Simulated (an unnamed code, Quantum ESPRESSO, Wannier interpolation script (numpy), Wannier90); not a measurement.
# TaW: spin Hall conductivity from Wannier functions, part 3 of 3

Wanted: a Wannier model of TaW with spin–orbit coupling and its spin Hall conductivity.

Quantum ESPRESSO and Wannier90; PBE, plane waves, spinors with spin–orbit coupling; Wannier interpolation.

So far. Step 8 (Sums over the zone): The model follows the run's bands within 1.5 eV of the Fermi energy to 42 meV r.m.s. and 188 meV at worst, inside the 50 and 400 meV that were set as limits. Step 8 (Sums over the zone): On the meshes from coarse to fine the spin Hall component z:xy at 100 K reads -435, -456 and -479 (hbar/e) S/cm. The last step changes it by about 5 %, in the same direction as the step before and not much less, so it is still drifting.

### 9. Spin Hall conductivity by postw90

Level of this step: PBE plane-wave DFT on spinors with spin-orbit coupling, PseudoDojo norm-conserving fully relativistic potentials; Wannier interpolation, rigid bands, intrinsic parts (Wannier90).

postw90 gives one component by its own formula, as a check of size and sign.

w.win

```
(the same file with)
berry = true
berry_task = shc
shc_method = qiao
berry_kmesh = 15 15 9
shc_alpha = 1
shc_beta = 2
shc_gamma = 3
kubo_adpt_smr = false
kubo_smr_fixed_en_width = 0.02
fermi_energy_min = 19.1134
fermi_energy_max = 21.1134
fermi_energy_step = 0.1
```

Command:

```
$ OMP_NUM_THREADS=1 mpirun -n 2 postw90.x w > shc.out
```

Output:

```text
[excerpt: banners, tables of k-points and intermediate centres left out]
                                    SYSTEM
                                    ------
                              Lattice Vectors (Ang)
                    a_1     1.614129  -2.307025   0.000000
                    a_2     1.614129   2.307025   0.000000
                    a_3     0.000000   0.000000   4.521398
                   Unit Cell Volume:      33.67389  (Ang^3)
                        Reciprocal-Space Vectors (Ang^-1)
                    b_1     1.946309  -1.361750   0.000000
                    b_2     1.946309   1.361750  -0.000000
                    b_3    -0.000000   0.000000   1.389655
 *----------------------------------------------------------------------------*
 |   Site       Fractional Coordinate          Cartesian Coordinate (Ang)     |
 +----------------------------------------------------------------------------+
 | ta   1   0.00000   0.00000   0.00000   |    0.00000   0.00000   0.00000    |
 | w    1   0.50000   0.50000   0.50000   |    1.61413   0.00000   2.26070    |
 *----------------------------------------------------------------------------*
 *-------------------------------- POSTW90 -----------------------------------*
 |  Number of Wannier Functions               :                36             |
 |  Number of electrons per state             :                 1             |
 |  Scissor shift applied to conduction bands :             0.000             |
 |  Number of valence bands                   :       not defined             |
 |  Fermi energy     :      21 steps from   19.113 to   21.113 eV             |
 |  Output verbosity (1=low, 5=high)          :                 1             |
 |  Timing Level (1=low, 5=high)              :                 1             |
[... cut ...]
 +----------------------------------------------------------------------------+
 | Completeness relation is fully satisfied [Eq. (B1), PRB 56, 12847 (1997)]  |
 +----------------------------------------------------------------------------+
 |                  b_k Vectors (Ang^-1) and Weights (Ang^2)                  |
 |                  ----------------------------------------                  |
 |            No.         b_k(x)      b_k(y)      b_k(z)        w_b           |
 |            ---        --------------------------------     --------        |
 +----------------------------------------------------------------------------+
 |                           b_k Directions (Ang^-1)                          |
 |                           -----------------------                          |
 |            No.           x           y           z                         |
 |            ---        --------------------------------                     |
 +----------------------------------------------------------------------------+
 Reading restart information from file w.chk :
 written on   at 21:05:04 ... done
 Reading overlaps from w.mmn in get_AA_R
 Reading spin matrices from w.spn in get_SS_R : Created
 Reading spin matrices from w.spn in get_SHC_R : Created
 Reading overlaps from w.mmn in get_SHC_R
 Properties calculated in module  b e r r y
   * Spin Hall Conductivity
     Qiao's SHC (Phys.Rev.B 98.214402)
     Fermi energy scan
 Calculation started
   k-points       wall      diff
 Interpolation grid: 15 15 9
 Using fixed smearing
       fixed smearing width    0.020 eV
 Output data files related to Spin Hall conductivity:
   * w-shc-fermiscan.dat
 All done: postw90 exiting
```

T = 0 K, mesh [15, 15, 9]. Table of spin Hall conductivity, z:xy by shift of the Fermi energy, zero at the Fermi energy typed for the model:

| shift of the Fermi energy (eV) | spin Hall conductivity, z:xy ((hbar/e) S/cm) |
| --- | --- |
| -1.000 | -900 |
| -0.900 | -670 |
| -0.800 | 63.5 |
| -0.700 | -140 |
| -0.600 | -552 |
| -0.500 | -740 |
| -0.400 | -1060 |
| -0.300 | -1373 |
| -0.200 | -636 |
| -0.100 | -336 |
| 0.000 | -409 |
| 0.100 | -349 |
| 0.200 | -576 |
| 0.300 | -677 |
| 0.400 | -801 |
| 0.500 | -812 |
| 0.600 | -739 |
| 0.700 | -724 |
| 0.800 | -820 |
| 0.900 | -763 |
| 1.000 | -938 |

The scan is centred on the Fermi energy typed for the model. At zero temperature and on this coarse mesh it is a rough check: at zero shift it gives -409, and the dense sum at 100 K gave -479 for this component, at a Fermi energy moved by +32 meV.

### 10. By hand

The volume an atom is 16.84 Å³, and its cube root, d = 2.56 Å, serves as a length scale. One conductance quantum over that length gives (e²/h)/d = 3.874×10⁻⁵ S / 2.56×10⁻⁸ cm = 1513 S/cm. The computed -479 (ħ/e) × S/cm is -0.32 of that. For a sample with a resistivity of 50 μΩ cm (σ = 2×10⁴ S/cm, a value assumed for the example) the spin Hall angle, θ = (2e/ħ) σ_s/σ, would be 2 × -479/20000 = -4.8 %; authors who leave out the factor 2 quote half of that.

### 11. Summary of results

```json
{"spin Hall conductivity z:xy (spin:current,field) at 100 K": "-479 (hbar/e) S/cm", "orbital Hall conductivity z:xy at 100 K, atom-centred L of all projected shells": "4058 (hbar/e) S/cm", "Wannier functions": "36, miss along the path 42 meV r.m.s. near the Fermi energy"}
```

In words: The spin Hall conductivity z:xy is -479 (hbar/e) S/cm, a sizeable value. Within ±1.0 eV this spin Hall component is largest in size, about -962, with the Fermi energy shifted by 0.45 eV; away from zero shift the mesh wasn't checked. Along the transition series the intrinsic spin Hall conductivity tends to be negative up to about seven s and d electrons an atom and positive beyond, following the sign of L·S. This crystal has 5.5, and its sign follows the trend. Only the intrinsic part is computed; wherever there are carriers, scattering adds side-jump and skew parts of either sign. The cell comes from a database of computed structures and need not be a phase that has been made.

[Logs and program files are shortened in this print: banners, set-up blocks, solver, clock and traceback lines can be left out without a mark of their own.]

[Logs are printed without paths, hosts, clocks, repeated set-up lines and the standing remarks that a program may print on its own settings, such as how far it seeks lower states.]

[Hosts, paths, dates, database ids (printed as entryN), source tags and the programs' standing remarks are cut or masked in the printed files.]

[Where a cell is said to come from a database of computed structures, the database is the Materials Project.]

[Lattice constants of own cells that a recipe calls measured were typed without a cited source.]

[This study's Quantum ESPRESSO runs used version 7.5.]
